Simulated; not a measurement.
# AlPO4 (P3_121):H_i (+1), local modes and isotope shifts

Aim: the vibrational modes that H_i brings to AlPO4 (P3_121) at charge +1. Model: a cell of 72 host atoms with 1 H put in, relaxed beforehand.

Program: an electronic-structure code. Level of theory: plane-wave PAW DFT, LDA; finite-displacement force constants among the atoms nearest to a defect, the others at rest. Results are calculated unless marked as measured.

## Step 1: Set-up

The cell holds 73 atoms: 12 Al, 12 P, 48 O and 1 H. Its edges and angles: a = 9.771 Å, b = 9.771 Å, c = 10.848 Å, α = 90.0°, β = 90.0°, γ = 120.0°. It derives from AlPO4 (space group P3_121). Nearest the centre at fractional (0.669, 0.568, 0.330): O67 at 0.97 Å, Al55 at 1.18 Å, H73 at 1.64 Å, O52 at 2.05 Å, O65 at 2.14 Å, P60 at 2.45 Å, O44 at 2.65 Å, O61 at 2.90 Å. The cell carries charge +1.

The cell's shortest repeat is 9.8 Å.

## Step 2: Vibrational modes, charge +1

Forces under small displacements give the force constants. A mode that lives on the defect needs only the atoms around it, at up to six displacements each.

The 8 atoms nearest to the defect's light atom are displaced in turn, the others stay at rest.

phon.qp1/input.yaml reads:

```yaml
crystal:
  lattice:
    - [9.7710133, 6.0e-08, 0.0]
    - [-4.8855067, 8.46194571, 0.0]
    - [0.0, 0.0, 10.84763661]
  atoms:
    - { symbol: Al, position: [0.23625148108, 0.00124503052, 0.32907480993] }
    - { symbol: Al, position: [0.01360069275, 0.2411704994, 0.66415667302] }
[... 3 atom lines left out ...]
    - { symbol: P, position: [0.29819919684, 0.28278276199, 0.49560899442] }
[... 1 atom line left out ...]
    - { symbol: O, position: [0.35266275182, 0.44815213561, 0.43338881527] }
[... 1 atom line left out ...]
    - { symbol: O, position: [0.4494202777, 0.30040249009, 0.54962209713] }
    - { symbol: O, position: [0.36751830199, 0.06340571639, 0.20635975861] }
[... 1 atom line left out ...]
    - { symbol: O, position: [0.22796877014, 0.15861688915, 0.39516753118] }
[... 1 atom line left out ...]
    - { symbol: O, position: [0.44114314645, 0.28342898146, 0.05357655159] }
[... 3 atom lines left out ...]
    - { symbol: Al, position: [0.24304914885, 0.5004597326, 0.3278960514] }
    - { symbol: Al, position: [-0.00500319837, 0.72184676435, 0.66158386086] }
[... 2 atom lines left out ...]
    - { symbol: P, position: [-0.00269529289, 0.73964904189, 0.17035594588] }
[... 1 atom line left out ...]
    - { symbol: O, position: [0.12980408344, 0.71079486796, 0.12843157882] }
[... 2 atom lines left out ...]
    - { symbol: O, position: [0.43008296456, 0.79705533876, 0.54813657605] }
    - { symbol: O, position: [0.36549943552, 0.57647207245, 0.20174780895] }
[... 4 atom lines left out ...]
    - { symbol: O, position: [0.05332435178, 0.86294546591, 0.27295154012] }
[... 2 atom lines left out ...]
    - { symbol: Al, position: [0.727964385, -0.00589520113, 0.32849613938] }
[... 3 atom lines left out ...]
    - { symbol: P, position: [0.49895137086, 0.2217843884, 0.15848672552] }
    - { symbol: P, position: [0.7740382925, 0.26507867876, 0.50237267387] }
    - { symbol: O, position: [0.63550857894, 0.20118224927, 0.11433502642] }
    - { symbol: O, position: [0.79036286767, 0.41907554536, 0.45268925796] }
[... 2 atom lines left out ...]
    - { symbol: O, position: [0.8688187578, 0.06824276389, 0.2131918471] }
[... 1 atom line left out ...]
    - { symbol: O, position: [0.71165158417, 0.1429102331, 0.39893908354] }
[... 2 atom lines left out ...]
    - { symbol: O, position: [0.55252235321, 0.34020624815, 0.26599333055] }
    - { symbol: O, position: [0.79955998337, 0.45163931985, 0.94778080702] }
[... 1 atom line left out ...]
    - { symbol: Al, position: [0.72342381835, 0.48350975539, 0.33243247906] }
[... 1 atom line left out ...]
    - { symbol: Al, position: [0.77177767971, 0.77509614239, -0.00523865642] }
[... 1 atom line left out ...]
    - { symbol: P, position: [0.497090844, 0.7375528161, 0.15767461115] }
    - { symbol: P, position: [0.75029075786, 0.7506799056, 0.504415536] }
    - { symbol: O, position: [0.63262681878, 0.71682422503, 0.11147369818] }
    - { symbol: O, position: [0.78182119821, 0.89913562644, 0.43926894567] }
[... 1 atom line left out ...]
    - { symbol: O, position: [0.90233078213, 0.75303181222, 0.53289230824] }
    - { symbol: O, position: [0.86210083259, 0.58596146955, 0.22254083018] }
[... 1 atom line left out ...]
    - { symbol: O, position: [0.65169364969, 0.60364519717, 0.40913769914] }
[... 1 atom line left out ...]
    - { symbol: O, position: [0.94174499305, 0.79561672561, 0.06048806497] }
    - { symbol: O, position: [0.55069906099, 0.85031177574, 0.26805460834] }
[... 1 atom line left out ...]
    - { symbol: O, position: [0.6432517995, 0.70688685742, 0.6147631841] }
    - { symbol: H, position: [0.52438873407, 0.54074688524, 0.42145756571] }
  host:
    repeats: [2, 2, 1]
    atoms:
      - { symbol: Al, position: [0.46145726, 0.0, 0.33333333] }
      - { symbol: Al, position: [0.0, 0.46145726, 0.66666667] }
      # ... 16 more atoms of the perfect host
total_charge: 1
basis:
  ecutwfc: 420
  xc_grid: 2
hamiltonian:
  xc: lda
kpoints:
  mp_grid: { grid: [1, 1, 1] }
scf:
  occupations: { method: fermi_dirac, width: 0.01 }
  max_iter: 60
output: {}
checkpoint:
  read: "../qp1.relax_smeared.run"
  write: "../phon.qp1.run"
  compress: false
  write_wavefunctions: false
  write_every: 100000
phonons:
  supercell: [1, 1, 1]
  displaced_sites: [5, 7, 9, 54, 59, 66, 71, 72]
```

The run is started by

```
dft run input.yaml --threads 4 --pin off --max-ram 7536MiB --backend cpu --events-out ev --progress --plain --runs-dir out
```

Numbers of over 12 decimals in the logs are rounded to 6 here.

The log of the run:

```text
[... repeated set-up lines and file paths are left out, and long positions are rounded to six places ...]
Engine: dft, x86_64-unknown-linux-gnu
Pseudopotentials: kind: paw
Pseudopotential: Al, paw, valence charge 3, recommended cutoff 420 eV (normal), Al.paw
Pseudopotential: P, paw, valence charge 5, recommended cutoff 420 eV (normal), P.paw
Pseudopotential: O, paw, valence charge 6, recommended cutoff 420 eV (normal), O.paw
Pseudopotential: H, paw, valence charge 1, recommended cutoff 420 eV (normal), H.paw
Functional definition: SPW92
  exchange = slater_x
  correlation = pw_c
Crystal: 73 atoms, lattice volume = 896.902 Å³
Basis set: ecut = 420 eV, 17605 PW (Γ), exchange–correlation on 144×144×150 points (8 copies of the dense FFT grid, shifted against one another)
Bands: 265, of which v1, the nominal top of the filled ones, is band 192 counted from 1 (191 counted from 0)
Symmetry: 1 space group operations
k-points: 1
Non-local potential: Al, projectors of the file, l = 0: 2, l = 1: 2, l = 2: 1
Non-local potential: P, projectors of the file, l = 0: 2, l = 1: 2, l = 2: 2
Non-local potential: O, projectors of the file, l = 0: 2, l = 1: 2, l = 2: 1
Non-local potential: H, projectors of the file, l = 0: 2, l = 1: 1
PAW form: soft (Blöchl's): semilocal exchange-correlation on the pseudo side does not see the compensation charge
PAW frozen core: Al, regenerated for the run's functional, and the local potential with it (the file was generated under x = pbe(κ = 0.804, μ = 0.219515), c = pbe(β = 0.066725))
PAW frozen core: P, regenerated for the run's functional, and the local potential with it (the file was generated under x = pbe(κ = 0.804, μ = 0.219515), c = pbe(β = 0.066725))
PAW frozen core: O, regenerated for the run's functional, and the local potential with it (the file was generated under x = pbe(κ = 0.804, μ = 0.219515), c = pbe(β = 0.066725))
PAW one-centre angular grid: Al, 110 points (default); XC on 64 Gauss nodes
PAW one-centre angular grid: P, 110 points (default); XC on 64 Gauss nodes
PAW one-centre angular grid: O, 110 points (default); XC on 64 Gauss nodes
PAW one-centre angular grid: H, 110 points (default); XC on 64 Gauss nodes
Initial density: read from a saved state, or passed on in memory by an earlier SCF of this step, an earlier step, the calling program or the single point that the run made first
Initial wavefunctions: those read from a saved state, or passed on in memory by an earlier step or the calling program
Functional: x = slater, c = lda
iter 1 solved again at ethr=1.52e-11 eV; its pass at ethr=3.10e-3 eV (dr2=5.82e-8 eV) is discarded
SCF iter   1: F=—  HF=-41611.785556 eV  |F-HF|=—  |Δ(HF+E_count)|=         —  Δρ=1.92e-6  dr2=5.82e-8  ethr=1.52e-11  ⟨swp⟩=2.0  Hψ=737  notcnv=0
preconditioner: auto → Resta (q_TF=auto, 2.369 Å⁻¹)  ε∞=3.1  [insulator: Δε(μ)=5.609 eV  Ē_g=16.766 eV  σ=0.010 eV  W_gap=1.00  n_scr=212 (ndim 8)  ℏωp=24.3 eV  f_vac=0.094  D(μ)=0.00/eV (n_scr^D=0)  ε∞_Penn≈3.1]
SCF iter   2: F=—  HF=-41611.785556 eV  |F-HF|=—  |Δ(HF+E_count)|=   3.57e-9  Δρ=1.20e-6  dr2=2.68e-8  ethr=1.51e-11  ⟨swp⟩=1.0  Hψ=265  notcnv=0
SCF iter   3: F=—  HF=-41611.785556 eV  |F-HF|=—  |Δ(HF+E_count)|=   1.83e-9  Δρ=7.56e-7  dr2=3.85e-9  ethr=6.97e-12  ⟨swp⟩=2.0  Hψ=407  notcnv=0
SCF iter   4: F=—  HF=-41611.785556 eV  |F-HF|=—  |Δ(HF+E_count)|=  9.97e-10  Δρ=1.31e-7  dr2=8.90e-11  ethr=1.00e-12  ⟨swp⟩=2.0  Hψ=457  notcnv=0
SCF iter   5: F=-41611.785556 eV  HF=-41611.785556 eV  |F-HF|=2.18e-11  |Δ(HF+E_count)|=  3.64e-11  Δρ=5.98e-8  dr2=2.28e-11  ethr=1.00e-12  ⟨swp⟩=6.0  Hψ=1029  notcnv=0
SCF 1 converged in 5 iterations: F = -41611.785556 eV  dr2 = 2.28e-11
[...]
SCF 2 converged in 9 iterations: F = -41611.785331 eV  dr2 = 5.55e-12
[...]
SCF 3 converged in 4 iterations: F = -41611.785341 eV  dr2 = 3.47e-12
[...]
SCF 14 converged in 9 iterations: F = -41611.785411 eV  dr2 = 3.35e-12
[...]
eigensolver tolerance schedule calibrated: the retry pair's looser diagonalisation under-reported the residual by θ = 0.62 (0.11/decade); [...]
[...]
eigensolver tolerance schedule calibrated: the retry pair's looser diagonalisation under-reported the residual by θ = 0.62 (0.11/decade); [...]
[...]
eigensolver tolerance schedule calibrated: the retry pair's looser diagonalisation under-reported the residual by θ = 0.62 (0.10/decade); [...]
[...]
SCF 45 converged in 4 iterations: F = -41611.785312 eV  dr2 = 3.87e-12
[...]
SCF 46 converged in 9 iterations: F = -41611.785383 eV  dr2 = 4.48e-12
[...]
SCF 47 converged in 4 iterations: F = -41611.785358 eV  dr2 = 4.60e-12
[...]
SCF 48 converged in 9 iterations: F = -41611.785362 eV  dr2 = 4.23e-12
[...]
SCF 49 converged in 4 iterations: F = -41611.785353 eV  dr2 = 3.36e-12
SCF converged after 5 iterations
Free energy (F): -41611.785556 eV
Harris-Foulkes:  -41611.785556 eV  (|F-HF|=2.18e-11)
Internal energy: -41611.785556 eV  (E = F + TS)
E sigma→0 (E₀):  -41611.785556 eV
Fermi energy:    5.152873 eV
--- Per-component energies (eV) ---
  E_band       = -1797.672197
  E_kinetic    = 9776.845116
  E_local      = -24251.560959  (includes V_loc(G=0)·N_el)
  E_nonlocal   = 2918.866624
  E_hartree    = 8666.081591
  E_xc         = -4718.382799
  E_vxc        = -5599.631486  (∫ρ·V_xc dr)
  E_paw        = -18915.329155  (= ΣΔE_a)
  E_vpaw       = -1974.478107  (= ΣTr[D̂ρ^β])
  E_aug_tail   = 0.123179  (compensation charges beyond the density's cutoff)
  E_ewald      = -15095.158201
  E_core_change = 6.729048  (= ΣΔE_core)
  E_smearing   = -0.000000  (= −TS)
  E_closure    = 0.000000  (closes the sum)
  E_deformation_potential = 11.928513  (in the stress; not in F)
  Σ components = -41611.785556   (vs F -41611.785556, Δ=0.00e0)
--- Forces (eV/Å), atoms counted from 1 ---
  atom   1  Al    -0.00053027     0.00053518     0.00103777
  atom   2  Al     0.00504425    -0.00088885    -0.00054407
  [... 5 atoms left out ...]
  atom   8  O      0.00342161     0.00113583     0.00148086
  [... 35 atoms left out ...]
  atom  44  O     -0.00232774     0.00301785    -0.00220361
  [... 7 atoms left out ...]
  atom  52  O     -0.00094144    -0.00026350     0.00073924
  [... 2 atoms left out ...]
  atom  55  Al     0.00790016    -0.00426055    -0.00350256
  [... 4 atoms left out ...]
  atom  60  P      0.00154423     0.00495058     0.00191969
  atom  61  O     -0.00095404    -0.00166725     0.00209432
  [... 2 atoms left out ...]
  atom  64  O     -0.00251341     0.00057663    -0.00221349
  atom  65  O     -0.00069526    -0.00098880     0.00118050
  [... 1 atom left out ...]
  atom  67  O     -0.00487634    -0.00383547     0.00580839
  [... 5 atoms left out ...]
  atom  73  H     -0.00253914    -0.00118915    -0.00277478
  max |Σ_I F_I| component: 4.69e-7 eV/Å
--- Band table (eV) ---
  k-point 0: bands = ["-18.6723", "-18.0427", "-17.7588", "-17.6486", [... 257 left out ...] "13.7564", "13.7872", "13.8256", "13.8400"]
--- Phonons: 48 displaced members + reference (amplitude 0.0025 Å, Σ member SCF iterations 315) ---
  symmetry images taken by strict's conditions (phonons.symmetry_images: auto; settled by no image being taken that strict refuses)
  force constants formed among 8 of 73 sites (P 5, O 7, O 9, Al 54, P 59, O 66, O 71, H 72); the other 65 at rest. The modes move the named sites alone.
  the frequencies, the zero-point energy and the sums are of the block with the acoustic sum rule laid on its rows. Row sums over every site: 2.1e-4 eV/Å² at the most
  transpose residual: 4.7e-4 eV/Å²
  largest component of a force at the reference: 7.9e-3 eV/Å on a named site, 5.4e-3 eV/Å on a site at rest
  frequencies among the named sites at Γ of the cell (cm⁻¹): 201.14 279.15 307.29 320.17 336.46 366.22 392.32 419.18 434.33 469.05 564.80 571.81 584.75 678.64 698.28 797.07 833.84 841.24 925.43 1085.79 1143.79 1185.86 1347.31 1976.87
  unstable modes among the named sites: 0
  frequencies as built, with no sum rule (cm⁻¹): 201.14 279.15 307.28 320.17 336.46 366.22 392.32 419.18 434.33 469.05 564.80 571.81 584.75 678.64 698.28 797.07 833.84 841.24 925.42 1085.78 1143.79 1185.86 1347.30 1976.87
  zero-point energy: 1.039037 eV/cell   skipped modes (ω ≤ 0): 0
  not written: the harmonic force-constant file, the file of eigenvectors (these modes' are written with the force constants), the density of states and the dispersion, which are of every site
```

Run time: 2.3 min. Hardware: 4 threads of Intel Xeon Platinum 8488C (Sapphire Rapids), shared host; peak memory 1.2 GiB; 8.3 min of CPU time.

Reading the cycles: dr2 is the Hartree energy of the density residual (eV), the measure of convergence; HF is the Harris–Foulkes estimate of the energy, which meets the free energy F at convergence.

Frequencies (cm⁻¹): 201, 279, 307, 320, 336, 366, 392, 419, 434, 469, 565, 572, 585, 679, 698, 797, 834, 841, 925, 1086, 1144, 1186, 1347, 1977.

The highest modes, neighbours within 0.3 cm⁻¹ together, with the atoms that hold the largest share of the mass-weighted motion:

```
mode (cm⁻¹)  modes  mostly on  share
       1977      1        H73   0.90
       1347      1        H73   0.92
       1186      1        O72   0.65
       1144      1        O10   0.63
       1086      1        H73   0.77
        925      1         O8   0.52
        841      1        P60   0.66
        834      1        P60   0.64
        797      1         P6   0.96
        698      1  4 O atoms   0.51
        679      1  2 P atoms   0.47
        585      1       Al55   0.85
```

Displacements in the mode at 1977 cm⁻¹, the longest set to 1:

```
atom      x      y      z
 H73   0.89   0.43  -0.15
 O67  -0.06  -0.03   0.01
  O8   0.01   0.02   0.00
```

The same force constants with one atom's mass changed (harmonic; one of equivalent atoms and modes; a selection: the three modes with most weight on each atom were tried, and rows pass where the shift fits the atom's share). 0.113 u is the muon, whose zero-point motion makes the harmonic value poor.

```
atom  mass (u)  new mass (u)  mode (cm⁻¹)  with the new mass (cm⁻¹)  old over new
 H73     1.008         0.113         1977                      5638         0.351
 H73     1.008         2.014         1977                      1474         1.341
 H73     1.008         2.014         1347                      1003         1.343
 H73     1.008         3.016         1977                      1277         1.549
  O8    15.999        17.999          925                       898         1.031
 O67    15.999        17.999          336                       328         1.026
  O8    15.999        17.999          320                       303         1.057
 O67    15.999        17.999          307                       297         1.035
```

## Step 3: What came out

```
atoms displaced      : 8
highest modes        : 1977, 1347, 1186, 1144 cm⁻¹
highest mode lies on : H73, share 0.90
```

What this shows: The highest mode among the displaced atoms lies at 1977 cm⁻¹, with a share of 0.90 on H73. More than 3 % above the host's highest zone-centre mode (1238 cm⁻¹, from a linear-response run of the host's unit cell, which may be at another functional or a lower cutoff, so it is good to some per cent) lie 1977 cm⁻¹ (H73), 1347 cm⁻¹ (H73). A mode above the host's spectrum can't spread into the crystal, and holding atoms can only lower the highest mode, so that one is local unless the host has higher modes off the zone centre. In the relaxed cell the nearest neighbours of H73 are O67 at 1.09 Å, O8 at 1.46 Å and P60 at 2.32 Å. Deuterium moves the 1977 cm⁻¹ mode to 1474 cm⁻¹, a ratio of 1.341 against √2 = 1.414 for a hydrogen on a fixed wall. These values are harmonic: anharmonicity lowers a free stretch of hydrogen by some per cent, and for hydrogen in a short hydrogen bond or a bridge it is much larger. Limits: harmonic modes at zero temperature, the far atoms held, one cell of 73 atoms sampled at the zone centre, and LDA's own bond lengths, which move frequencies by a few per cent.

[Logs are printed without paths, hosts, clocks, repeated set-up lines and the standing remarks that a program may print on its own settings, such as how far it seeks lower states.]

[Hosts, paths, dates, database ids (printed as entryN), source tags and the programs' standing remarks are cut or masked in the printed files.]

[For some hosts the program warned that the k-mesh of the response run may be too coarse for force constants and the static dielectric constant; such warnings are not shown here.]
